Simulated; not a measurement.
## BP (F-43m): free strain along [010] against strain, fitted and tested on a withheld row

System: BP (F-43m), 1 B and 1 P in the cell. From the study “BP (F-43m): modes against uniaxial strain along [001]”.

Method: DFT LDA, scalar-relativistic, plane waves, PAW; PAW set soft_1. Settings shared by all rows: cutoff 420 eV. The PAW files were made for PBE; the program adapts parts of them to the functional of the run, but their partial waves stay those of PBE, an approximation that was not tested in this session. Only the zone centre was solved, so an instability at another wavevector cannot show here.

Stress is positive in compression; energies are extrapolated to zero smearing, and E0 is that at rest; the edges not held and the atoms are relaxed in each cell.

Computed values, one withheld:

| strain (%) | free strain along [010] (%) |
| --- | --- |
| -4 | 0.862 |
| -3 | 0.627 |
| -2 | 0.405 |
| -1 | 0.195 |
| 0 | 0.000 |
| 1 | -0.184 |
| 2 | -0.356 |
| 3 | -0.516 |
| 4 | ? |

Q: What free strain along [010] should the row at strain = 4 % hold? Fit a suitable law to the other rows.

**Law.** A free edge answers a strain in proportion at first, so a cubic holds the ratio and its change. In symbols, y = c0 + c1 x + c2 x² + c3 x³, both in %, with free strain along [010] in %.

**Fit.** Least squares on 8 rows gives c0 = -3.6364e-4, c1 = -0.18993, c2 = 0.0061926 and c3 = -5.8081e-5.

| strain (%) | computed | fit | computed − fit |
| --- | --- | --- | --- |
| -4 | 0.862 | 0.8622 | -0.0002 |
| -3 | 0.627 | 0.6267 | 0.0003 |
| -2 | 0.405 | 0.4047 | 0.0003 |
| -1 | 0.195 | 0.1958 | -0.0008 |
| 0 | 0.000 | -0.0004 | 0.0004 |
| 1 | -0.184 | -0.1842 | 0.0002 |
| 2 | -0.356 | -0.3559 | -0.0001 |
| 3 | -0.516 | -0.5160 | 0.0000 |

At zero strain the ratio is −c1 = 0.19, the Poisson ratio for this pair of directions.

**Prediction.** At strain = 4 % the law predicts -0.6647 %. The computed value is -0.664 %, within one unit of its last digit of the prediction. The row lies beyond the fitted rows, so this is an extrapolation. The miss is of the size of the rounding of the printed values.

Wall times in the study that this comes from, which may hold more runs than are used here (LDA, BP, 2 atoms, cutoff 420 eV), all on 4 threads of Arm Neoverse V2, shared host:

| run | k-mesh | runs | wall time |
| --- | --- | --- | --- |
| cell relaxation | 10×10×10 | 1 | 1.9 s |
| cell relaxation | 12×12×12 | 9 | 1.8 to 3.9 s each |
| DFPT phonons | 12×12×12 | 9 | 8.8 to 31 s each |

[Hosts, paths, dates, database ids (printed as entryN), source tags and the programs' standing remarks are cut or masked in the printed files.]
